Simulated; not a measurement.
# Tuning the hybrid under G0W0: Rb2CdSe2O6 (R-3m), part 2 of 2

Wanted: the sensitivity of G0W0 for Rb2CdSe2O6 (R-3m) to the exact-exchange fraction.

G0W0 on a series of starts, plane waves, PAW. Known limits of the many-body steps: not at the basis limit; d shell near the gap, gap tends to lie low; no spin-orbit coupling.

So far. Step 5 (Start PBE with 30 % screened exact exchange): Against the run with 4×4×4 mesh, 783 empty bands, screening to 150 eV, PAW set soft_1 files on PBE with 15 % screened exact exchange, the gap moves by +0.49 eV, while the start moved by +0.97 eV.

### 6. Start PBE with 40 % screened exact exchange

This step: G0W0 on PBE with a share 0.4 of screened exact exchange (omega 0.2078 1/A), plane waves, PAW; PAW set soft_1.

input.yaml reads:

```yaml
crystal:
  lattice:
    - [2.87515, 1.6599686265, 6.5561666667]
    - [-2.87515, 1.6599686265, 6.5561666667]
    - [0.0, -3.3199372529, 6.5561666667]
  atoms:
    - { symbol: Rb, position: [0.8022665693, 0.8022665693, 0.8022665693] }
    - { symbol: Rb, position: [0.1977334307, 0.1977334307, 0.1977334307] }
    - { symbol: Cd, position: [0.0, 0.0, 0.0] }
    - { symbol: Se, position: [0.6258540386, 0.6258540386, 0.6258540386] }
    - { symbol: Se, position: [0.3741459614, 0.3741459614, 0.3741459614] }
    - { symbol: O, position: [0.7448088786, 0.27651698, 0.7448088786] }
    - { symbol: O, position: [0.7448088786, 0.7448088786, 0.27651698] }
    - { symbol: O, position: [0.27651698, 0.7448088786, 0.7448088786] }
    - { symbol: O, position: [0.2551911214, 0.72348302, 0.2551911214] }
    - { symbol: O, position: [0.72348302, 0.2551911214, 0.2551911214] }
    - { symbol: O, position: [0.2551911214, 0.2551911214, 0.72348302] }
kpoints:
  mp_grid: { grid: [4, 4, 4] }
hamiltonian:
  xc:
    exchange: pbe
    correlation: pbe
    exx: { coeff: 0.4, omega: 0.2078 }
  pseudopotentials: { kind: paw, paw: { folder: soft_1 } }
scf:
  occupations: { method: fixed }
gw:
  n_empty_bands: 783
  ecut_chi: 150.0
  qp_bands: [v3, c3]
  qp_kpoints: band_edges
  screening: { model: contour_deformation }
```

Launch:

```console
$ dft run input.yaml --threads 4 --pin off --max-ram 138240MiB --backend cuda --events-out ev --progress --plain --runs-dir out --devices 1 --max-vram 26GiB
```

Numbers of over 12 decimals in the logs are rounded to 6 here.

Output:

```text
GPUs: using 1 of 1 available (devices: 1).
[...]
GPU FFT provider: cuFFT
GPU libraries: cuBLAS 13.8.2, cuFFT 12.4.0, cuSOLVER 12.3.4
Crystal: 11 atoms, lattice volume = 187.742 Å³
Basis set: ecut = 420 eV, 3717 PW (Γ)
Bands: 64, of which v1, the nominal top of the filled ones, is band 53 counted from 1 (52 counted from 0)
Symmetry: 12 space group operations
[...]
k-points: 13 of 64
[...]
1    51      3.5018   -27.5717     3.6125   -24.1410  0.8103     3.6834     3.6837  root
     1    52      3.5442   -22.8209     2.5186   -20.0184  0.8253     3.2597     3.2603  root
[...]
12    53      3.8840   -23.5225     2.5026   -20.7832  0.8253     3.6469     3.6474  root
    12    54     10.8257   -10.0665    -3.8775   -14.5073  0.8653    11.3904    11.3889  root
    12    55     11.0422    -9.8873    -3.1666   -13.8404  0.8549    11.8317    11.8287  root
    12    56     11.0422    -9.8873    -3.1666   -13.8404  0.8549    11.8317    11.8287  root
[key lines of the parts left out:]
Free energy (F): -29147.157661 eV
Fermi energy:    3.995455 eV
```

The job ended after 3.3 min (1 × NVIDIA H100 80GB HBM3 (shared by 3 runs) with 4 threads of AMD EPYC 7R13 (Zen 3), shared host; peak memory 4 GiB).

This step gave:

| Quantity | Value |
| --- | --- |
| bands summed | 836 |
| RPA ε∞ on this mesh (eigenvalues) | 2.232, 2.582, 2.582 |
| plane waves in the screening matrix | 781 |
| G0W0 gap on the mesh | 7.120 eV |
| k of the valence top | 0.25, -0.5, -0.25 |
| k of the conduction bottom | 0, 0, 0 |
| starting gap on the mesh | 6.454 eV |
| least direct G0W0 gap on the computed points | 7.254 eV |

Against the run with 4×4×4 mesh, 783 empty bands, screening to 150 eV, PAW set soft_1 files on PBE with 30 % screened exact exchange, the gap moves by +0.30 eV, while the start moved by +0.66 eV.

### 7. Start PBE with 90 % screened exact exchange

This step: G0W0 on PBE with a share 0.9 of screened exact exchange (omega 0.2078 1/A), plane waves, PAW; PAW set soft_1.

Changes to input.yaml since step 6:

```diff
@@ -23,3 +23,3 @@
     correlation: pbe
-    exx: { coeff: 0.4, omega: 0.2078 }
+    exx: { coeff: 0.9, omega: 0.2078 }
   pseudopotentials: { kind: paw, paw: { folder: soft_1 } }
```

Output:

```text
GPUs: using 1 of 1 available (devices: 1).
[...]
GPU FFT provider: cuFFT
GPU libraries: cuBLAS 13.8.2, cuFFT 12.4.0, cuSOLVER 12.3.4
Crystal: 11 atoms, lattice volume = 187.742 Å³
Basis set: ecut = 420 eV, 3717 PW (Γ)
Bands: 64, of which v1, the nominal top of the filled ones, is band 53 counted from 1 (52 counted from 0)
Symmetry: 12 space group operations
[...]
k-points: 13 of 64
[...]
1    51      0.8427   -27.5651     2.9268   -26.7746  0.8576     2.9614     2.9791  root
     1    52      1.4417   -22.6572     1.8915   -21.9410  0.8721     2.6125     2.6171  root
[...]
12    53      1.7941   -23.3054     1.8999   -22.6198  0.8718     3.0037     3.0084  root
    12    54     11.9231    -8.7261    -2.8681   -11.8389  0.8935    12.1681    12.1679  root
    12    55     11.9231    -8.7261    -2.8681   -11.8389  0.8935    12.1681    12.1679  root
    12    56     12.3292    -9.1629    -3.4885   -12.3928  0.8992    12.0708    12.0706  root
[key lines of the parts left out:]
Free energy (F): -29169.660017 eV
Fermi energy:    1.861253 eV
```

The job ended after 4.4 min (1 × NVIDIA H100 80GB HBM3 (shared by 3 runs) with 4 threads; peak memory 3.5 GiB).

This step gave:

```yaml
bands_summed: 836
rpa_eps_infinity_on_this_mesh_eigenvalues: 1.923, 2.119, 2.119
plane_waves_in_the_screening_matrix: 781
g0w0_gap_on_the_mesh: 8.463 eV
k_of_the_valence_top: 0.25, -0.5, -0.25
k_of_the_conduction_bottom: 0, 0, 0
starting_gap_on_the_mesh: 9.456 eV
least_direct_g0w0_gap_on_the_computed_points: 8.533 eV
```

Against the run with 4×4×4 mesh, 783 empty bands, screening to 150 eV, PAW set soft_1 files on PBE with 40 % screened exact exchange, the gap moves by +1.34 eV, while the start moved by +3.00 eV.

### 8. The series

All with 4×4×4 mesh, 783 empty bands, screening to 150 eV, PAW set soft_1 files. The hybrids mix exact exchange into PBE, at short range alone; the row at zero is PBE. Times are wall times on 1 × NVIDIA H100 80GB HBM3 (shared by 3 runs) with 4 threads of AMD EPYC 7R13 (Zen 3), shared host, good to a factor of about two.

```csv
exact-exchange fraction,starting gap (eV),G0W0 gap (eV),shift (eV),mean RPA ε∞,time
0,3.88,5.80,+1.92,3.10,1.8 min
0.05,4.19,5.98,+1.79,2.99,3.5 min
0.15,4.82,6.33,+1.51,2.81,3 min
0.3,5.79,6.81,+1.03,2.59,3.2 min
0.4,6.45,7.12,+0.67,2.47,3.3 min
0.9,9.46,8.46,−0.99,2.05,4.4 min
```

How the two edges are built up, in eV (the quasiparticle level is the starting level plus Σx plus Σc less Vxc):

```csv
run,edge,start,Σx,Σc,Vxc,Z,QP
PBE,valence top,5.61,-24.47,3.46,-19.95,0.76,4.55
PBE,conduction bottom,9.49,-10.02,-4.05,-14.93,0.83,10.36
PBE with 90 % screened exact exchange,valence top,1.86,-23.37,1.95,-22.66,0.87,3.11
PBE with 90 % screened exact exchange,conduction bottom,11.78,-7.94,-3.33,-11.06,0.90,11.57
```

For a hybrid start, Vxc holds its share of exact exchange. Where G0W0 reorders the edges (PBE with 90 % screened exact exchange), the two states listed lie further apart at the start than the starting gap.

### 9. Summary of results

```json
{
  "PBE": "start 3.88 eV, G0W0 5.80 eV",
  "PBE with 5 % screened exact exchange": "start 4.19 eV, G0W0 5.98 eV",
  "PBE with 15 % screened exact exchange": "start 4.82 eV, G0W0 6.33 eV",
  "PBE with 30 % screened exact exchange": "start 5.79 eV, G0W0 6.81 eV",
  "PBE with 40 % screened exact exchange": "start 6.45 eV, G0W0 7.12 eV",
  "PBE with 90 % screened exact exchange": "start 9.46 eV, G0W0 8.46 eV",
  "known limits": "not at the basis limit; d shell near the gap, gap tends to lie low; no spin-orbit coupling"
}
```

In words: From 0 to 0.9 the starting gap changes by +5.57 eV and the G0W0 gap by +2.66 eV, while the mean ε∞ goes from 3.10 to 2.05. Bands and cutoff are finite, so the gap is not at the basis limit. The miss can reach some tenths of an eV and take either sign; the mesh is an error of its own. A d shell, filled or nearly so, lies near the gap. One-shot GW converges very slowly in bands there, not always from below, and on a semilocal start the gap tends to come out low; starts rich in exact exchange can overshoot instead. The many-body steps are scalar-relativistic: spin-orbit coupling is not in them.

[Paths, hosts, dates, memory and timing lines, banners, echoed tables and standing remarks are left out of the program output.]

[Logs are printed without paths, hosts, clocks, repeated set-up lines and the standing remarks that a program may print on its own settings, such as how far it seeks lower states.]

[Runs of the session that timed out or met a known fault of the program may be left out.]

[Cells called generated may have been cut or substituted from an entry of the Crystallography Open Database or the Materials Project.]

[Hosts, paths, dates, database ids (printed as entryN), source tags and the programs' standing remarks are cut or masked in the printed files.]
